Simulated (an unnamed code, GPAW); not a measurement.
# Polarisability and absorbance of two-dimensional WSO (model structure), part 2 of 2

A sheet has no bulk dielectric constant, so the results for WSO (model structure) are given per area. The cell was made here by substitution or stacking, whether or not such a phase is known. The cell is first relaxed with the unnamed code.

GPAW 26.7.0; DFT, PBE, plane-wave PAW (GPAW data sets), scalar-relativistic, RPA, optical limit.

So far: The structure; Relaxation.

**3. Ground state**

The self-consistent density comes first; it also tells whether there is a gap, which decides the occupations and the need for a Drude term.

This step: DFT, PBE, plane-wave PAW (GPAW data sets), scalar-relativistic, ground state (GPAW 26.7.0).

The cell differs from the one that the last finished run ended in (c 29.449 → 19.119 Å).

gs.py

```python
from ase import Atoms
from ase.dft.bandgap import bandgap
from gpaw import GPAW, PW, FermiDirac

atoms = Atoms(['W', 'S', 'O'],
              cell=[[3.005200194288, -0.000000003030, 0.000000000000],
                    [-1.502600094520, 2.602579713226, 0.000000000000],
                    [0.000000000000, 0.000000000000, 19.118923620000]],
              scaled_positions=[[0.666666666667, 0.333333333333, 0.512266238100],
                                [1.000000000000, 1.000000000000, 0.426758481700],
                                [1.000000000000, 1.000000000000, 0.573241518300]],
              pbc=[True, True, False])
atoms.calc = GPAW(mode=PW(450), xc='PBE', kpts={'size': (9, 9, 1), 'gamma': True},
                  occupations=FermiDirac(0.05), maxiter=150, txt='gs.txt')
print('energy (eV)', atoms.get_potential_energy())
print('Fermi level (eV)', atoms.calc.get_fermi_level())
print('valence electrons', atoms.calc.get_number_of_electrons())
print('gap (eV)', bandgap(atoms.calc, output=None)[0])
print('direct gap (eV)', bandgap(atoms.calc, direct=True, output=None)[0])
atoms.calc.write('gs.gpw')
```

On the command line:

```bash
$ OMP_NUM_THREADS=1 python gs.py
```

Numbers of over 12 decimals in the logs are rounded to 6 here.

The log of the run:

```text
__  _  _
 | _ |_)|_||  |
 |__||  | ||/\| - 26.7.0

Versions:
  Python: 3.12.14
  ASE:    3.29.0
  Numpy:  2.5.5
  Scipy:  1.18.1
  Libxc:  7.0.0

Input parameters:
  mode=PW(ecut=450.000000),
  kpts=MonkhorstPack(size=(9, 9, 1), gamma=True),
  maxiter=150,
  occupations=Occupations(name='fermi-dirac', width=0.05, fixmagmom=False),
  xc=XC(name='PBE')

Diagonalizing LCAO Hamiltonian
Converting LCAO to pw mode

         O

       W
         S

Atoms  # Å, Bohr magnetons
|   | symbol |        x |        y |         z |    initial magnetic moments |
| 0 |      W | 1.502600 | 0.867527 |  9.793979 | ( 0.0000,  0.0000,  0.0000) |
| 1 |      S | 1.502600 | 2.602580 |  8.159163 | ( 0.0000,  0.0000,  0.0000) |
| 2 |      O | 1.502600 | 2.602580 | 10.959761 | ( 0.0000,  0.0000,  0.0000) |

Unit cell  # Å
| periodic |         x |         y |         z |   lengths |     angles |
|      yes |  3.005200 | -0.000000 |  0.000000 |  3.005200 |  90.000000 |
|      yes | -1.502600 |  2.602580 |  0.000000 |  3.005200 |  90.000000 |
|       no |  0.000000 |  0.000000 | 19.118924 | 19.118924 | 120.000000 |

Number of symmetries: 6
Symmetry operations  # r_c * U_cc + t_c -> r_c
|   | kind |            matrix            |
| 0 |  σ   |  1, 1, 0,  0,-1, 0,  0, 0, 1 |
| 1 |  E   |  1, 0, 0,  0, 1, 0,  0, 0, 1 |
| 2 |  C3  |  0, 1, 0, -1,-1, 0,  0, 0, 1 |
| 3 |  σ   |  0,-1, 0, -1, 0, 0,  0, 0, 1 |
| 4 |  σ   | -1, 0, 0,  1, 1, 0,  0, 0, 1 |
| 5 |  C3  | -1,-1, 0,  1, 0, 0,  0, 0, 1 |

BZ-sampling:
  Number of BZ points: 81
  Number of IBZ points: 12

  Monkhorst-Pack size: [9, 9, 1]
  Monkhorst-Pack shift: [0, 0, 0]

K-points  # in reciprocal-cell coordinates
|     |                                coordinates |     weight |
|   0 | (  0.00000000,   0.00000000,   0.00000000) | 0.01234568 |
|   1 | (  0.11111111,   0.00000000,   0.00000000) | 0.07407407 |
|   2 | (  0.22222222,  -0.11111111,   0.00000000) | 0.07407407 |
|   3 | (  0.22222222,   0.00000000,   0.00000000) | 0.07407407 |
|   4 | (  0.33333333,  -0.11111111,   0.00000000) | 0.14814815 |
|   5 | (  0.33333333,   0.00000000,   0.00000000) | 0.07407407 |
|   6 | (  0.33333333,   0.33333333,   0.00000000) | 0.02469136 |
|   7 | (  0.44444444,  -0.22222222,   0.00000000) | 0.07407407 |
|   8 | (  0.44444444,  -0.11111111,   0.00000000) | 0.14814815 |
|   9 | (  0.44444444,   0.00000000,   0.00000000) | 0.07407407 |
| ... |                                            |            |
|  11 | (  0.44444444,   0.44444444,   0.00000000) | 0.07407407 |

Plane wave coefficients: 3271
Cutoff: 450.000000 eV

Spin-components: 1 (collinear spins)
Bands:           20
Projectors:      16
Spin-degeneracy: 2
Datatype:        complex128

Parallelization:
  kpt:    1
  domain: 1
  band:   1

Density:
  Valence electrons: 26.0
  Components: 1
  Grid points: [15 15 96]
  Charge: 0.0  # |e|

Potential:
  Grid points: [15 15 96]

species:
  W:
    name:    Tungsten
    id:
    Z:       74.0
    valence: 14
    core:    60
    charge:  0.0  # [|e|]
    compensation charges:
      type: gauss
      rc: 0.40  # [Å]
      lmax: 2
    cutoffs:
      filter: 2.36  # [Å]
      core: 3.02  # [Å]
    projectors
    | kind |    occ | energy [eV] | rcut [Å] |
    |   5s |  2.000 |     -78.830 |    1.344 |
    |   6s |  2.000 |      -5.697 |    1.344 |
    |   5p |  6.000 |     -43.233 |    1.355 |
    |   6p |  0.000 |      -1.367 |    1.355 |
    |   5d |  4.000 |      -4.494 |    1.228 |
    |    d |        |      22.717 |    1.228 |

    Using partial waves for W as LCAO basis

  S:
    name:    Sulfur
    id:
    Z:       16.0
    valence: 6
    core:    10
    charge:  0.0  # [|e|]
    compensation charges:
      type: gauss
      rc: 0.24  # [Å]
      lmax: 2
    cutoffs:
      filter: 1.77  # [Å]
      core: 1.66  # [Å]
    projectors
    | kind |    occ | energy [eV] | rcut [Å] |
    |   3s |  2.000 |     -17.254 |    0.974 |
    |   3p |  4.000 |      -7.008 |    0.979 |
    |    s |        |       9.957 |    0.974 |
    |    p |        |      20.203 |    0.979 |
    |    d |        |       0.000 |    0.900 |

    Using partial waves for S as LCAO basis

  O:
    name:    Oxygen
    id:
    Z:       8.0
    valence: 6
    core:    2
    charge:  0.0  # [|e|]
    compensation charges:
      type: gauss
      rc: 0.21  # [Å]
      lmax: 2
    cutoffs:
      filter: 1.17  # [Å]
      core: 0.83  # [Å]
    projectors
    | kind |    occ | energy [eV] | rcut [Å] |
    |   2s |  2.000 |     -23.961 |    0.688 |
    |   2p |  4.000 |      -9.029 |    0.598 |
    |    s |        |       3.251 |    0.688 |
    |    p |        |      18.182 |    0.598 |
    |    d |        |       0.000 |    0.619 |

    Using partial waves for O as LCAO basis

Reference energy: -451670.143854  # eV

eigensolver:
  PPCG
  Converge bands: occupied
  niter=2

density mixing:
  MSR1-Mixer
  Pratt-step length: 0.05
  Maximum mixing coefficient: 0.75
  Old densities: 10
  SVD Regularization: 0.005
  Good broyden scale: 1.0
  Trust region scale: 1.0
  Backstep threshold: 4.0
  History deletion threshold: 6.0
  Fourier metric: weight=20.0, sigma=0.015

occupation numbers:
  Fermi-Dirac:
    width: 0.0500  # eV

poisson solver:
  ecut: 3600.000000  # eV

xc functional:
  name: PBE with 2 nearest neighbor stencil

convergence criteria:
- Maximum [total energy] change in last 3 cyles: 0.0005 eV / valence electron
- Maximum integral of absolute [dens]ity change: 0.0001 electrons / valence electron
- Maximum integral of absolute [eigenst]ate change: 4e-08 eV^2 / valence electron
maximum number of iterations: 150

SCF iterations
|iter     |      energy | eigst |  dens |
|iter:   1||  -25.225292 | +0.13 |       |
|iter:   2||  -24.779907 | -1.53 | -1.02 |
|iter:   3||  -23.860307 | -1.10 | -1.07 |
|iter:   4||  -23.892557 | -1.93 | -1.52 |
|iter:   5||  -23.863772 | -2.04 | -1.65 |
|iter:   6||  -23.835107 | -2.58 | -1.81 |
|iter:   7||  -23.834017 | -3.49 | -2.36 |
|iter:   8||  -23.834039c| -4.43 | -3.04 |
|iter:   9||  -23.834041c| -4.93 | -3.57 |
|iter:  10||  -23.834042c| -5.41 | -4.18c|
|iter:  11||  -23.834042c| -5.83 | -4.89c|
|iter:  12||  -23.834042c| -6.28 | -5.41c|
|iter:  13||  -23.834042c| -6.70 | -6.02c|
|iter:  14||  -23.834042c| -7.17 | -6.36c|
|iter:  15||  -23.834042c| -7.51c| -6.72c|

Converged in 15 steps
Energy contributions relative to reference atoms: (reference = -451670.143854)

Energy contributions:
  Kinetic:          11.917583
  Coulomb:         -14.380518
  Zero:              0.039548
  External:          0.000000
  Xc:              -21.410655
  Entropy:          -0.000000
  Spinorbit:         0.000000
  ----------------------------
  Free energy:     -23.834042
  Extrapolated:    -23.834042

dipole moment: (-5.531979, -17.752255, -0.089602)  # |e|*Ang

Fermi level: -0.650
Eigenvalues  # (at kpt = [0.000, 0.000, 0.000])
| band index |      eig [eV] | occ [0-2] |
|          0 |       -76.132 |     2.000 |
|        ... |               |           |
|          5 |       -16.494 |     2.000 |
|          6 |        -8.799 |     2.000 |
|          7 |        -6.568 |     2.000 |
|          8 |        -6.568 |     2.000 |
|          9 |        -4.882 |     2.000 |
|         10 |        -3.617 |     2.000 |
|         11 |        -3.616 |     2.000 |
|         12 |        -1.406 |     2.000 |
|         13 |         0.934 |     0.000 |
|         14 |         0.934 |     0.000 |
|         15 |         1.466 |     0.000 |
|         16 |         1.466 |     0.000 |
|         17 |         2.327 |     0.000 |
|         18 |         3.350 |     0.000 |
|         19 |         4.227 |     0.000 |

Gap: 1.544 eV
Transition (v -> c):
  (s=0, k=0, n=12, [0.00, 0.00, 0.00]) -> (s=0, k=6, n=13, [0.33, 0.33, 0.00])
Direct/indirect transitions are different
Direct gap: 2.340 eV
Transition at: (s=0, k=0, n=12, [0.00, 0.00, 0.00])
vacuum-level: 4.188  # V

--- standard output ---
energy (eV) -23.834042
Fermi level (eV) -0.650160
valence electrons 26.0
gap (eV) 1.544181
direct gap (eV) 2.339516
```

Read-outs, printed or worked out from the files:

| Quantity | Value |
| --- | --- |
| energy | -23.83 eV |
| Fermi energy | -0.6502 eV |
| gap on the k-mesh | 1.544 eV |
| direct gap on the mesh | 2.340 eV |
| electrons | 26 |

There is a gap, 1.54 eV on this mesh (points off the mesh can give less), so no carriers' term is needed.

**4. Bands for the response**

At the fixed density, many empty bands are solved on the mesh of the response, since the spectrum sums over them.

This step: DFT, PBE, plane-wave PAW (GPAW data sets), scalar-relativistic, bands at fixed density (GPAW 26.7.0).

nscf.py

```python
from ase.dft.bandgap import bandgap
from gpaw import GPAW, FermiDirac

calc = GPAW('gs.gpw').fixed_density(kpts={'size': (24, 24, 1), 'gamma': True}, nbands=50, convergence={'bands': 44},
                                    occupations=FermiDirac(0.001), txt='nscf.txt')
print('gap (eV)', bandgap(calc, output=None)[0])
print('direct gap (eV)', bandgap(calc, direct=True, output=None)[0])
print('top band over the Fermi level (eV)', min(calc.get_eigenvalues(kpt=k)[43] for k in range(len(calc.get_ibz_k_points()))) - calc.get_fermi_level())
calc.write('full.gpw', mode='all')
```

On the command line:

```bash
$ OMP_NUM_THREADS=1 python nscf.py
```

The log of the run:

```text
Diagonalizing LCAO Hamiltonian
Converting LCAO to pw mode
convergence criteria:
- Maximum integral of absolute [eigenst]ate change: 4e-08 eV^2 / valence electron
maximum number of iterations: 150

SCF iterations
|iter     |      energy | eigst |  dens |
|iter:   1||             | +3.34 |       |
|iter:   2||             | +1.94 |       |
|iter:   3||             | +0.94 |       |
|iter:   4||             | -0.15 |       |
|iter:   5||             | -1.12 |       |
|iter:   6||             | -1.96 |       |
|iter:   7||             | -2.72 |       |
|iter:   8||             | -3.39 |       |
|iter:   9||             | -3.99 |       |
|iter:  10||             | -4.54 |       |
|iter:  11||             | -5.05 |       |
|iter:  12||             | -5.62 |       |
|iter:  13||             | -6.14 |       |
|iter:  14||             | -6.60 |       |
|iter:  15||             | -7.02 |       |
|iter:  16||             | -7.45c|       |
SCF steps: 16
  __  _  _
 | _ |_)|_||  |
 |__||  | ||/\| - 26.7.0

Versions:
  Python: 3.12.14
  ASE:    3.29.0
  Numpy:  2.5.5
  Scipy:  1.18.1
  Libxc:  7.0.0

Input parameters:
  mode=PW(ecut=450.000000),
  convergence={'bands': 44},
  gpts=array([15, 15, 96]),
  kpts=MonkhorstPack(size=(24, 24, 1), gamma=True),
  maxiter=150,
  nbands=50,
  occupations=Occupations(name='fermi-dirac', width=0.001, fixmagmom=False),
  parallel={},
  xc=XC(name='PBE')

--- standard output ---
gap (eV) 1.544181
direct gap (eV) 2.329300
top band over the Fermi level (eV) 18.020408
```

Numbers from this step:

```
direct gap on the mesh : 2.329 eV
```

**5. Dielectric function, RPA**

Transitions between filled and empty bands, summed over the zone, give the optical response, so mesh, band count and broadening shape it.

The induced potential is part of this response.

This step: DFT, PBE, plane-wave PAW (GPAW data sets), scalar-relativistic, RPA, optical limit (GPAW 26.7.0).

df.py

```python
from gpaw.response.df import DielectricFunction

df = DielectricFunction('full.gpw', frequencies={'type': 'nonlinear', 'domega0': 0.03, 'omega2': 8},
                        ecut=50,
                        eta=0.05,
                        nbands=44,
                        truncation='2D',
                        txt='df.txt')
for direction in ['x', 'z']:
    df.get_polarizability(xc='RPA', direction=direction, filename=f'df_{direction}.csv')
```

On the command line:

```bash
$ OMP_NUM_THREADS=1 python df.py
```

The log of the run:

```text
Using integrator: PointIntegrator
NonLinearFrequencyDescriptor(from 0.000 to 101.651 eV, 542 points)
Nonperiodic BCs:  [False False  True]
Using integrator: PointIntegrator
NonLinearFrequencyDescriptor(from 0.000 to 101.651 eV, 542 points)
Nonperiodic BCs:  [False False  True]

Calculating chi0 body with:
    Ground state adapter containing:
    Number of spins: 1
    Number of kpoints: 576
    Number of irreducible kpoints: 61
    Number of completely occupied states: 13
    Number of partially occupied states: 13

    Linear response parametrization:
    q_c: [0.0, 0.0, 0.0]
    Number of frequency points: 542
    Planewave cutoff: 50.0
    Number of bands: 44
    Number of planewaves: 125
    Broadening (eta): 0.05

Integrating chi0 body.

Symmetries of q_c:
    Direct symmetries (Uq -> q): 6
    Indirect symmetries (TUq -> q): 6
In total 12 allowed symmetries.

61 groups of equivalent kpoints. 89.409722% reduction.

Integral kind: spectral function

Calculating chi0 optical extensions with:
    Ground state adapter containing:
    Number of spins: 1
    Number of kpoints: 576
    Number of irreducible kpoints: 61
    Number of completely occupied states: 13
    Number of partially occupied states: 13

    Linear response parametrization:
    Number of frequency points: 542
    Planewave cutoff: 50.0
    Number of bands: 44
    Number of planewaves: 125
    Broadening (eta): 0.05
Integrating chi0 head and wings.

Symmetries of q_c:
    Direct symmetries (Uq -> q): 6
    Indirect symmetries (TUq -> q): 6
In total 12 allowed symmetries.

61 groups of equivalent kpoints. 89.409722% reduction.

Integral kind: spectral function wings
```

This step gave:

* static polarisability along x: 4.501 Å

The absorbance of the free sheet, E ∥ x has structure finer than the step of the table below, so its rows give means over 0.25 eV, whole bins alone (the curve runs from 0 to 15.0 eV). Peaks (eV: height): 3.385: 14.3, 4.200: 17.0, 4.934: 23.4, 8.578: 14.6, 10.306: 10.1.

Sum at mesh points, not converged in k; values under the direct gap are tails of Lorentzian lines. Table of absorbance of the free sheet, E ∥ x by photon energy; means over each step:

photon energy (eV), absorbance of the free sheet, E ∥ x (%) and a bar:
```
     0.25        0.0 
     0.50        0.0 
     0.75        0.0 
     1.00        0.0 
     1.25        0.0 
     1.50        0.1 
     1.75        0.1 
     2.00        0.3 
     2.25        1.5 ##
     2.50        6.0 #########
     2.75        8.1 ###########
     3.00        9.6 ##############
     3.25       11.5 ################
     3.50       12.1 #################
     3.75        9.3 #############
     4.00        8.6 ############
     4.25       14.9 #####################
     4.50       11.2 ################
     4.75       14.7 #####################
     5.00       21.2 ##############################
     5.25       15.1 #####################
     5.50       12.9 ##################
     5.75       13.1 ##################
     6.00       13.8 ###################
     6.25       12.3 #################
     6.50       11.1 ################
     6.75        9.4 #############
     7.00        9.0 #############
     7.25       10.5 ###############
     7.50       12.2 #################
     7.75       11.9 #################
     8.00       10.9 ###############
     8.25       12.5 ##################
     8.50       14.2 ####################
     8.75       12.8 ##################
     9.00       12.1 #################
     9.25        9.8 ##############
     9.50        8.3 ############
     9.75        8.1 ###########
    10.00        7.6 ###########
    10.25        9.5 #############
    10.50        9.6 ##############
    10.75        7.7 ###########
    11.00        7.4 ##########
    11.25        7.3 ##########
    11.50        8.5 ############
    11.75        8.6 ############
    12.00        7.5 ###########
    12.25        7.8 ###########
    12.50        8.8 ############
    12.75        6.4 #########
    13.00        5.2 #######
    13.25        4.5 ######
    13.50        5.0 #######
    13.75        5.8 ########
    14.00        6.4 #########
    14.25        5.6 ########
    14.50        5.4 ########
    14.75        5.2 #######
```

The Im polarisability per area has structure finer than the step of the table below, so its rows give means over 0.5 eV, whole bins alone (the curve runs from 0 to 15.0 eV). Peaks (eV: height): E ∥ x 3.38: 7.78, 4.20: 7.76, 4.93: 9.96; E ∥ z 4.98: 0.0442, 8.52: 0.0652, 8.96: 0.0599, 10.10: 0.0905, 12.34: 0.131, 13.25: 0.154, 14.49: 0.148.

Sum at mesh points, not converged in k; values under the direct gap are tails of Lorentzian lines. Im polarisability per area against photon energy; means over each step:

```csv
photon energy (eV),E ∥ x (Å),E ∥ z (Å)
0.5,0.0148,5.1e-5
1.0,0.0351,1.0e-4
1.5,0.0749,1.7e-4
2.0,0.265,2.7e-4
2.5,3.58,9.5e-4
3.0,5.63,0.00137
3.5,6.03,0.00310
4.0,4.58,0.00671
4.5,4.94,0.00740
5.0,7.48,0.0294
5.5,4.43,0.0183
6.0,4.09,0.0203
6.5,2.95,0.0191
7.0,2.32,0.0212
7.5,2.82,0.0341
8.0,2.53,0.0412
8.5,2.95,0.0505
9.0,2.30,0.0498
9.5,1.56,0.0613
10.0,1.42,0.0810
10.5,1.54,0.0763
11.0,1.14,0.0699
11.5,1.23,0.0533
12.0,1.11,0.0810
12.5,1.14,0.115
13.0,0.660,0.126
13.5,0.618,0.138
14.0,0.731,0.126
14.5,0.613,0.132
```

**6. Outcome**

- static polarisability along x: 4.50 Å

In words: At this level (PBE, RPA) the WSO sheet has a static in-plane polarisability of 4.50 Å and absorbs 1.1 % of green light at normal incidence. On the mesh the gap is 1.54 eV and the least direct gap 2.33 eV, so on this mesh the band edges lie at different points. Excitons and phonon-assisted transitions are missing; PBE gaps are as a rule too small, which pulls the onset down and the polarisability up. Spin-orbit coupling is left out although heavy atoms are present. GPAW gives the polarisability directly, with the Coulomb interaction cut off across the sheet. In this version of GPAW the matrix elements of the optical limit are incomplete, which can lower ε − 1 by up to a tenth where first-row anions or d states rule, and shift it by more in d metals. The sum runs over mesh points 0.10 Å⁻¹ apart with no interpolation, so peaks are partly noise of the mesh and static values carry its error.

[Machine, clock and banner lines and Python warnings are left out of the logs.]

[Logs are printed without paths, hosts, clocks, repeated set-up lines and the standing remarks that a program may print on its own settings, such as how far it seeks lower states.]

[Hosts, paths, dates, database ids (printed as entryN), source tags and the programs' standing remarks are cut or masked in the printed files.]
